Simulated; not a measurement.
# ZnS (F-43m): Ga_Zn, q = −1

One charge state (−1) of a substitutional impurity in ZnS (F-43m), run in a cell of 54 host atoms with 1 Zn taken out and 1 Ga put in.

Program: an electronic-structure code. Level of theory: plane-wave PAW DFT, r2SCAN; relaxation and single points of a defect supercell at fixed charge in a uniform background. Results are calculated unless marked as measured.

## 1. The structure

The cell holds 54 atoms: 26 Zn, 27 S and 1 Ga. Cell: a = 11.435 Å, b = 11.435 Å, c = 11.435 Å, α = 60.0°, β = 60.0°, γ = 60.0°. It derives from ZnS (space group F-43m). Nearest the centre at fractional (0.667, 0.333, 0.667): Ga47 at 0.00 Å, S22 at 2.33 Å, S40 at 2.33 Å, S24 at 2.33 Å, S28 at 2.33 Å, Zn11 at 3.81 Å, Zn51 at 3.81 Å, Zn43 at 3.81 Å. The cell carries charge −1.

As a file:

```xyz
54
Lattice="0.0000 8.0855 8.0855 8.0855 0.0000 8.0855 8.0855 8.0855 0.0000" Properties=species:S:1:pos:R:3 pbc="T T T"
Zn    0.0000    0.0000    0.0000
S     4.0427    4.0427    4.0427
Zn    2.6952    2.6952    0.0000
S     6.7379    6.7379    4.0427
Zn    5.3903    5.3903    0.0000
S     9.4331    9.4331    4.0427
Zn    2.6952    0.0000    2.6952
S     6.7379    4.0427    6.7379
Zn    5.3903    2.6952    2.6952
S     9.4331    6.7379    6.7379
Zn    8.0855    5.3903    2.6952
S    12.1282    9.4331    6.7379
Zn    5.3903    0.0000    5.3903
S     9.4331    4.0427    9.4331
Zn    8.0855    2.6952    5.3903
S    12.1282    6.7379    9.4331
Zn   10.7806    5.3903    5.3903
S    14.8234    9.4331    9.4331
Zn    0.0000    2.6952    2.6952
S     4.0427    6.7379    6.7379
Zn    2.6952    5.3903    2.6952
S     6.7379    9.4331    6.7379
Zn    5.3903    8.0855    2.6952
S     9.4331   12.1282    6.7379
Zn    2.6952    2.6952    5.3903
S     6.7379    6.7379    9.4331
Zn    5.3903    5.3903    5.3903
S     9.4331    9.4331    9.4331
Zn    8.0855    8.0855    5.3903
S    12.1282   12.1282    9.4331
Zn    5.3903    2.6952    8.0855
S     9.4331    6.7379   12.1282
Zn    8.0855    5.3903    8.0855
S    12.1282    9.4331   12.1282
Zn   10.7806    8.0855    8.0855
S    14.8234   12.1282   12.1282
Zn    0.0000    5.3903    5.3903
S     4.0427    9.4331    9.4331
Zn    2.6952    8.0855    5.3903
S     6.7379   12.1282    9.4331
Zn    5.3903   10.7806    5.3903
S     9.4331   14.8234    9.4331
Zn    2.6952    5.3903    8.0855
S     6.7379    9.4331   12.1282
Zn    5.3903    8.0855    8.0855
S     9.4331   12.1282   12.1282
Ga    8.0855   10.7806    8.0855
S    12.1282   14.8234   12.1282
Zn    5.3903    5.3903   10.7806
S     9.4331    9.4331   14.8234
Zn    8.0855    8.0855   10.7806
S    12.1282   12.1282   14.8234
Zn   10.7806   10.7806   10.7806
S    14.8234   14.8234   14.8234
```

The host's dielectric constants go in as inputs: 6.09 for the electrons alone, 9.21 with the ions, computed on the host (DFPT, PBEsol, on the r2SCAN cell), and a cell off the functional's own equilibrium shifts the ionic part.

The cell's shortest repeat is 11.4 Å.

## 2. Relaxation, r2SCAN

Random displacements of about 0.05 Å break the site symmetry at the start, so that the relaxation can reach a distorted minimum if there is one. Forces are taken at one point at (¼, ¼, ¼). The cell holds 1 electron more than the neutral one, with a uniform background that keeps it neutral on the whole.

The input, qm1.relax/input.yaml:

```yaml
crystal:
  lattice:
    - [0.0, 2.69516123, 2.69516123]
    - [2.69516123, 0.0, 2.69516123]
    - [2.69516123, 2.69516123, 0.0]
  atoms:
    - { symbol: Zn, position: [0.0, 0.0, 0.0] }
    - { symbol: S, position: [0.75, 0.75, 0.75] }
  supercell: [3, 3, 3]
  defects: [{ substitution: { at: 46, symbol: Ga } }]
total_charge: -1
basis:
  ecutwfc: 500
  xc_grid: 2
hamiltonian:
  xc: r2scan
  pseudopotentials: { kind: paw, paw: { folder: soft_1 } }
kpoints:
  mp_grid: { grid: [1, 1, 1], shift: [0.25, 0.25, 0.25] }
scf:
  occupations: { method: fixed }
  max_iter: 100
output:
  forces: true
  charged_corrections: { epsilon: 6.09, static_epsilon: 9.21 }
relax:
  f_tol: 0.02
  max_steps: 80
  random_displacement: { amplitude: 0.05, seed: 8450 }
checkpoint:
  write: "../qm1.relax.run"
  compress: false
  write_wavefunctions: true
  write_every: 100000
```

Started as:

```bash
dft run input.yaml --threads 4 --pin off --max-ram 15073MiB --backend cpu --events-out ev --progress --plain --runs-dir out
```

Numbers of over 12 decimals in the logs are rounded to 6 here.

What it wrote:

```text
[... repeated set-up lines and file paths are left out, and long positions are rounded to six places ...]
Engine: dft, aarch64-unknown-linux-gnu
Pseudopotentials: kind: paw
Pseudopotential: Zn, paw, valence charge 12, recommended cutoff 500 eV (meta_gga), soft_1/Zn.paw
Pseudopotential: S, paw, valence charge 6, recommended cutoff 500 eV (meta_gga), soft_1/S.paw
Pseudopotential: Ga, paw, valence charge 13, recommended cutoff 500 eV (meta_gga), soft_1/Ga.paw
Functional definition: r2SCAN
  parameter k0 = 0.174
  parameter k1 = 0.065
  parameter a1 = 4.9479
  exchange = r2scan_x(k0 = k0, k1 = k1, a1 = a1)
  correlation = r2scan_c
Crystal: 54 atoms, lattice volume = 1057.178 Å³
Basis set: ecut = 500 eV, 26813 PW (Γ), exchange–correlation on 180×180×180 points (8 copies of the dense FFT grid, shifted against one another)
Bands: 298, of which v1, the nominal top of the filled ones, is band 244 counted from 1 (243 counted from 0)
Symmetry: 1 space group operations
k-points: 1
Non-local potential: Zn, projectors of the file, l = 0: 2, l = 1: 2, l = 2: 3, l = 3: 1
Non-local potential: S, projectors of the file, l = 0: 2, l = 1: 2, l = 2: 1
Non-local potential: Ga, projectors of the file, l = 0: 2, l = 1: 2, l = 2: 3, l = 3: 1
PAW form: soft (Blöchl's): semilocal exchange-correlation on the pseudo side does not see the compensation charge
PAW frozen core: Zn, regenerated for the run's functional (the file was generated under x = pbe(κ = 0.804, μ = 0.219515), c = pbe(β = 0.066725))
PAW frozen core: S, regenerated for the run's functional (the file was generated under x = pbe(κ = 0.804, μ = 0.219515), c = pbe(β = 0.066725))
PAW frozen core: Ga, regenerated for the run's functional (the file was generated under x = pbe(κ = 0.804, μ = 0.219515), c = pbe(β = 0.066725))
PAW one-centre angular grid: Zn, 590 points (default); XC on 160 Gauss nodes
PAW one-centre angular grid: S, 302 points (default); XC on 160 Gauss nodes
PAW one-centre angular grid: Ga, 590 points (default); XC on 160 Gauss nodes
Initial density: superposition of atomic densities (chi_scale 0.1, normalization cell, long waves kept (reshape's long-wave potential 0.05 eV rms))
Initial wavefunctions: pseudopotential atomic-orbital guess
Functional: x = r2scan, c = r2scan; τ floored in thin density (d = 2e-4 eV/Å³)
iter 1 solved again at ethr=2.58e-3 eV; its pass at ethr=3.10e-3 eV (dr2=1.26e1 eV) is discarded
SCF iter   1: F=—  HF=-114754.427212 eV  |F-HF|=—  |Δ(HF+E_count)|=         —  Δρ=4.57e-2  dr2=1.27e1  dr2_τ=4.30e-1  ethr=2.58e-3  ⟨swp⟩=1.0  Hψ=1412  notcnv=0  defer=50
preconditioner: auto → Resta (q_TF=auto, 2.398 Å⁻¹)  ε∞=5.5  [insulator: Δε(μ)=0.551 eV  Ē_g=11.884 eV  n_scr=258 (ndim 8)  ℏωp=25.2 eV  f_vac=0.000  ε∞_Penn≈5.5]
SCF iter   2: F=—  HF=-114753.907012 eV  |F-HF|=—  |Δ(HF+E_count)|=   5.20e-1  Δρ=1.85e-2  dr2=2.89e0  dr2_τ=3.22e-2  ethr=2.58e-3  ⟨swp⟩=2.0  Hψ=463  notcnv=0  defer=51
SCF iter   3: F=—  HF=-114754.200436 eV  |F-HF|=—  |Δ(HF+E_count)|=   2.93e-1  Δρ=1.24e-2  dr2=9.82e-1  dr2_τ=1.23e-2  ethr=5.91e-4  ⟨swp⟩=2.0  Hψ=464  notcnv=0  defer=52
SCF iter   4: F=—  HF=-114754.060809 eV  |F-HF|=—  |Δ(HF+E_count)|=   1.40e-1  Δρ=2.93e-3  dr2=6.03e-2  dr2_τ=9.19e-4  ethr=2.01e-4  ⟨swp⟩=2.0  Hψ=544  notcnv=0  defer=52
SCF iter   5: F=—  HF=-114754.077791 eV  |F-HF|=—  |Δ(HF+E_count)|=   1.70e-2  Δρ=6.51e-4  dr2=3.29e-3  dr2_τ=2.76e-4  ethr=1.24e-5  ⟨swp⟩=2.0  Hψ=496  notcnv=0  defer=52
SCF iter   6: F=—  HF=-114754.077982 eV  |F-HF|=—  |Δ(HF+E_count)|=   1.91e-4  Δρ=3.08e-4  dr2=1.13e-3  dr2_τ=2.13e-5  ethr=6.74e-7  ⟨swp⟩=3.0  Hψ=549  notcnv=0  defer=52
SCF iter   7: F=—  HF=-114754.077864 eV  |F-HF|=—  |Δ(HF+E_count)|=   1.18e-4  Δρ=1.63e-4  dr2=2.40e-4  dr2_τ=3.83e-6  ethr=2.31e-7  ⟨swp⟩=2.0  Hψ=494  notcnv=0  defer=52
SCF iter   8: F=—  HF=-114754.077988 eV  |F-HF|=—  |Δ(HF+E_count)|=   1.24e-4  Δρ=5.95e-5  dr2=4.36e-5  dr2_τ=1.50e-6  ethr=4.91e-8  ⟨swp⟩=2.0  Hψ=462  notcnv=0  defer=52
SCF iter   9: F=-114754.077988 eV  HF=-114754.077991 eV  |F-HF|=3.68e-6  |Δ(HF+E_count)|=   3.32e-6  Δρ=3.46e-5  dr2=5.78e-6  dr2_τ=5.95e-8  ethr=2.05e-9  ⟨swp⟩=5.0  Hψ=1278  notcnv=0
SCF 1 converged in 9 iterations: F = -114754.077988 eV  dr2 = 5.78e-6
  greatest PAW one-centre occupation: 0.994 electrons in one spin orbital (limit 2), on the Ga atom at site 46 (counted from 0), in its partial waves of l = 2
relax step   1: F+E_penalty+E_count = -114754.07798773 eV  Δ(F+E_penalty+E_count) = +0.000e0 eV  max|allowed force component| = 7.597e-1 eV/Å  Δτ_max = 0.0000 Å  (9 SCF iters, dr2 threshold 1.00e-5 eV, accepted)
[... the SCF cycles and remarks between the steps are left out from here to the last step ...]
relax step   2: F+E_penalty+E_count = -114754.55628758 eV  Δ(F+E_penalty+E_count) = -4.783e-1 eV  max|allowed force component| = 4.612e-1 eV/Å  Δτ_max = 0.0523 Å  (6 SCF iters, dr2 threshold 3.61e-5 eV, accepted)
relax step   3: F+E_penalty+E_count = -114754.88956019 eV  Δ(F+E_penalty+E_count) = -3.333e-1 eV  max|allowed force component| = 3.558e-1 eV/Å  Δτ_max = 0.2000 Å  (8 SCF iters, dr2 threshold 1.33e-5 eV, accepted)
relax step   4: F+E_penalty+E_count = -114755.07804237 eV  Δ(F+E_penalty+E_count) = -1.885e-1 eV  max|allowed force component| = 1.732e-1 eV/Å  Δτ_max = 0.1906 Å  (6 SCF iters, dr2 threshold 4.67e-5 eV, accepted)
relax step   5: F+E_penalty+E_count = -114755.14038944 eV  Δ(F+E_penalty+E_count) = -6.235e-2 eV  max|allowed force component| = 1.539e-1 eV/Å  Δτ_max = 0.1942 Å  (7 SCF iters, dr2 threshold 7.10e-6 eV, accepted)
relax step   6: F+E_penalty+E_count = -114755.19951097 eV  Δ(F+E_penalty+E_count) = -5.912e-2 eV  max|allowed force component| = 1.577e-1 eV/Å  Δτ_max = 0.2000 Å  (7 SCF iters, dr2 threshold 5.61e-6 eV, accepted)
relax step   7: F+E_penalty+E_count = -114755.24597913 eV  Δ(F+E_penalty+E_count) = -4.647e-2 eV  max|allowed force component| = 1.330e-1 eV/Å  Δτ_max = 0.1949 Å  (6 SCF iters, dr2 threshold 1.96e-5 eV, accepted)
relax step   8: F+E_penalty+E_count = -114755.29648291 eV  Δ(F+E_penalty+E_count) = -5.050e-2 eV  max|allowed force component| = 1.060e-1 eV/Å  Δτ_max = 0.1951 Å  (6 SCF iters, dr2 threshold 1.26e-5 eV, accepted)
relax step   9: F+E_penalty+E_count = -114755.32500443 eV  Δ(F+E_penalty+E_count) = -2.852e-2 eV  max|allowed force component| = 1.196e-1 eV/Å  Δτ_max = 0.1934 Å  (7 SCF iters, dr2 threshold 7.13e-6 eV, accepted)
relax step  10: F+E_penalty+E_count = -114755.33198455 eV  Δ(F+E_penalty+E_count) = -6.980e-3 eV  max|allowed force component| = 3.602e-2 eV/Å  Δτ_max = 0.0335 Å  (6 SCF iters, dr2 threshold 9.09e-6 eV, accepted)
SCF iter   1: F=—  HF=-114755.326110 eV  |F-HF|=—  |Δ(HF+E_count)|=         —  Δρ=4.83e-4  dr2=1.54e-3  dr2_τ=6.60e-3  ethr=2.36e-6  ⟨swp⟩=6.0  Hψ=893  notcnv=0  defer=52
SCF iter   2: F=—  HF=-114755.332552 eV  |F-HF|=—  |Δ(HF+E_count)|=   6.44e-3  Δρ=2.55e-4  dr2=2.63e-4  dr2_τ=1.15e-5  ethr=3.15e-7  ⟨swp⟩=2.0  Hψ=572  notcnv=0  defer=52
SCF iter   3: F=—  HF=-114755.332637 eV  |F-HF|=—  |Δ(HF+E_count)|=   8.46e-5  Δρ=1.04e-4  dr2=5.46e-5  dr2_τ=1.17e-6  ethr=5.38e-8  ⟨swp⟩=2.0  Hψ=462  notcnv=0  defer=52
SCF iter   4: F=—  HF=-114755.333306 eV  |F-HF|=—  |Δ(HF+E_count)|=   6.69e-4  Δρ=4.37e-5  dr2=1.21e-5  dr2_τ=1.27e-7  ethr=1.12e-8  ⟨swp⟩=2.0  Hψ=492  notcnv=0  defer=49
SCF iter   5: F=—  HF=-114755.333301 eV  |F-HF|=—  |Δ(HF+E_count)|=   4.91e-6  Δρ=1.11e-5  dr2=2.10e-6  dr2_τ=2.57e-8  ethr=2.48e-9  ⟨swp⟩=2.0  Hψ=492  notcnv=0  defer=49
SCF iter   6: F=—  HF=-114755.333301 eV  |F-HF|=—  |Δ(HF+E_count)|=   1.16e-7  Δρ=2.54e-6  dr2=1.25e-7  dr2_τ=2.52e-9  ethr=4.30e-10  ⟨swp⟩=2.0  Hψ=492  notcnv=0  defer=49
SCF iter   7: F=-114755.333301 eV  HF=-114755.333301 eV  |F-HF|=4.16e-8  |Δ(HF+E_count)|=   2.67e-8  Δρ=1.55e-6  dr2=2.09e-8  dr2_τ=2.63e-10  ethr=2.05e-11  ⟨swp⟩=5.0  Hψ=1212  notcnv=0
SCF 11 converged in 7 iterations: F = -114755.333301 eV  dr2 = 2.09e-8
relax step  11: F+E_penalty+E_count = -114755.33330071 eV  Δ(F+E_penalty+E_count) = -1.316e-3 eV  max|allowed force component| = 1.102e-2 eV/Å  Δτ_max = 0.0079 Å  (7 SCF iters, accepted)
NSCF: frozen V_eff on 1 k-points
the band table was solved once a step of the walk had ended and its energy, with any forces and stress, was formed, with the checks that follow a solve (1339 applications of the Hamiltonian). They found nothing against the state; [...]
iter 1 solved again at ethr=4.30e-12 eV; its pass at ethr=3.10e-3 eV (dr2=2.10e-8 eV) is discarded
SCF iter   1: F=—  HF=-114755.333301 eV  |F-HF|=—  |Δ(HF+E_count)|=         —  Δρ=1.55e-6  dr2=2.09e-8  dr2_τ=2.62e-10  ethr=4.30e-12  ⟨swp⟩=2.0  Hψ=1069  notcnv=0
SCF iter   2: F=-114755.333301 eV  HF=-114755.333301 eV  |F-HF|=1.11e-9  |Δ(HF+E_count)|=   1.38e-8  Δρ=5.80e-7  dr2=4.05e-9  dr2_τ=9.34e-11  ethr=4.28e-12  ⟨swp⟩=5.0  Hψ=1035  notcnv=0
SCF 12 converged in 2 iterations: F = -114755.333301 eV  dr2 = 4.05e-9
NSCF: frozen V_eff on 1 k-points
the band table was solved once a step of the walk had ended and its energy, with any forces and stress, was formed, with the checks that follow a solve (916 applications of the Hamiltonian). They found nothing against the state; [...]
SCF converged after 2 iterations
Free energy (F): -114755.333301 eV
Harris-Foulkes:  -114755.333301 eV  (|F-HF|=1.11e-9)
Internal energy: -114755.333301 eV  (E = F + TS)
E sigma→0 (E₀):  -114755.333301 eV
Fermi energy:    7.098335 eV
--- Per-component energies (eV) ---
  E_band       = -93.689904
  E_kinetic    = 6791.370429
  E_local      = -60959.965874  (includes V_loc(G=0)·N_el)
  E_nonlocal   = 22323.288124
  E_hartree    = 23704.550215
  E_xc         = -4158.048289
  E_vxc        = -3818.523896  (∫ρ·V_xc dr)
  E_paw        = -68483.702344  (= ΣΔE_a)
  E_vpaw       = -12024.549302  (= ΣTr[D̂ρ^β])
  E_aug_tail   = 0.001850  (compensation charges beyond the density's cutoff)
  E_vtau       = 185.587405  (kinetic-family band-sum trace: ∫τ·v_τ [+ j·A + Jᵃ·Aᵃ] dr)
  E_ewald      = -33964.462606
  E_core_change = -8.364805  (= ΣΔE_core)
  E_smearing   = -0.000000  (= −TS)
  E_closure    = 0.000000  (closes the sum)
  E_deformation_potential = -11.978897  (in the stress; not in F)
  Σ components = -114755.333301   (vs F -114755.333301, Δ=0.00e0)
--- Forces (eV/Å), atoms counted from 1 ---
  atom   1  Zn     0.00018129     0.00077055     0.00023605
  atom   2  S     -0.00023512    -0.00065579     0.00058868
  [... 8 atoms left out ...]
  atom  11  Zn     0.00862753    -0.00183377    -0.00296290
  [... 10 atoms left out ...]
  atom  22  S      0.00331736     0.00332035     0.00382108
  [... 1 atom left out ...]
  atom  24  S      0.00094599     0.00113879     0.01003301
  atom  25  Zn     0.00173100    -0.00110090    -0.00049808
  [... 2 atoms left out ...]
  atom  28  S      0.00062447     0.01103260     0.00074773
  [... 6 atoms left out ...]
  atom  35  Zn     0.00162914    -0.00027761    -0.00079182
  [... 4 atoms left out ...]
  atom  40  S      0.01029812     0.00120750     0.00087331
  [... 2 atoms left out ...]
  atom  43  Zn    -0.00173992    -0.00262203     0.00794866
  [... 3 atoms left out ...]
  atom  47  Ga    -0.00291966    -0.00260873    -0.00290081
  [... 5 atoms left out ...]
  atom  53  Zn    -0.00244445     0.00813786    -0.00236747
  [... 1 atom left out ...]
  max |Σ_I F_I| component: 1.26e-3 eV/Å
--- Charged-cell corrections in eV (Makov–Payne, q = -1.000 e, ε = 9.210) ---
  F (periodic)     = -114755.333301  (uncorrected; the corrections below are reported, never added to it)
  E_corr1          = +0.221642  (monopole, q²α_M/2εL)
  F Makov-Payne    = -114755.111659  (F + E_corr1; no measured alignment; for a localised charge, not one spread in a band: unchecked)
  no potential alignment in this run, which stands beside a crystal: run the host's input off dft write-host-input, and read the two finished runs by dft place-levels (neither reads a slab, a wire or a sheet, whose cell leaves a vacuum)
--- Band table (eV) ---
  k-point 0: bands = ["-8.0713", "-7.8312", "-7.8311", "-7.7513", [... 290 left out ...] "12.7315", "12.7315", "12.9128", "12.9129"]
--- Relaxed structure (11 steps of the walk, 11 accepted, 0 SCFs on fresh bases) ---
  F+E_penalty+E_count = -114755.33330071 eV   max|allowed force component| = 1.102e-2 eV/Å
  atoms:
    - { symbol: Zn, position: [-0.000422, -0.002757, -0.001799] }
    - { symbol: S, position: [0.250266, 0.248275, 0.248874] }
    [... 8 atoms left out ...]
    - { symbol: Zn, position: [0.004222, 0.330656, 0.663594] }
    [... 10 atoms left out ...]
    - { symbol: S, position: [0.591018, 0.256661, 0.589621] }
    [... 1 atom left out ...]
    - { symbol: S, position: [0.572989, 0.238631, 0.937093] }
    - { symbol: Zn, position: [0.329140, 0.330030, 0.000583] }
    [... 2 atoms left out ...]
    - { symbol: S, position: [0.572951, 0.604191, 0.571582] }
    [... 6 atoms left out ...]
    - { symbol: Zn, position: [0.329106, 0.667589, 0.663050] }
    [... 4 atoms left out ...]
    - { symbol: S, position: [0.938496, 0.238617, 0.571590] }
    [... 2 atoms left out ...]
    - { symbol: Zn, position: [0.665026, 0.330649, 0.002808] }
    [... 3 atoms left out ...]
    - { symbol: Ga, position: [0.715121, 0.380808, 0.713717] }
    [... 5 atoms left out ...]
    - { symbol: Zn, position: [0.664991, 0.669873, 0.663632] }
    [... 1 atom left out ...]
```

The job ended after 4.3 min (4 threads of Arm Neoverse V2, shared host; peak memory 2.9 GiB).

Step by step:

| step | energy less that of the first step (eV) | largest force component (eV/Å) |
| --- | --- | --- |
| 1 | 0.0000 | 0.7597 |
| 2 | -0.4783 | 0.4612 |
| 3 | -0.8116 | 0.3558 |
| 4 | -1.0001 | 0.1732 |
| 5 | -1.0624 | 0.1539 |
| 6 | -1.1215 | 0.1577 |
| 7 | -1.1680 | 0.1330 |
| 8 | -1.2185 | 0.1060 |
| 9 | -1.2470 | 0.1196 |
| 10 | -1.2540 | 0.0360 |
| 11 | -1.2553 | 0.0110 |

The atoms that moved most (Å, from the sites as typed, ahead of the random displacement, the mean shift of all atoms taken out):

| atom | dx | dy | dz | length |
| --- | --- | --- | --- | --- |
| Ga47 | 0.771 | 0.770 | 0.771 | 1.335 |
| S28 | 0.080 | -0.181 | 0.080 | 0.213 |
| S40 | -0.181 | 0.080 | 0.080 | 0.213 |
| S24 | 0.080 | 0.080 | -0.180 | 0.213 |
| S22 | 0.111 | 0.111 | 0.111 | 0.193 |
| Zn41 | 0.069 | -0.079 | 0.069 | 0.126 |
| Zn29 | -0.079 | 0.069 | 0.069 | 0.126 |
| Zn45 | 0.069 | 0.069 | -0.079 | 0.126 |

The largest force component ends at 0.0110 eV/Å, within the tolerance of 0.02 eV/Å. The energy fell by 1.26 eV, counted from the randomly displaced start.

Neighbours of Ga47 at the end:

| atom | distance (Å) |
| --- | --- |
| S24 | 2.479 |
| S28 | 2.479 |
| S40 | 2.479 |
| Zn53 | 2.850 |
| Zn43 | 2.850 |
| Zn11 | 2.850 |
| S46 | 3.378 |
| S30 | 3.378 |
| S42 | 3.378 |

(Part 1 of 2 ends here.)

[Logs are printed without paths, hosts, clocks, repeated set-up lines and the standing remarks that a program may print on its own settings, such as how far it seeks lower states.]

[Hosts, paths, dates, database ids (printed as entryN), source tags and the programs' standing remarks are cut or masked in the printed files.]

[A defect's name tells the site on which it was built; relaxed atoms can leave that site.]

[For some hosts the program warned that the k-mesh of the response run may be too coarse for force constants and the static dielectric constant; such warnings are not shown here.]
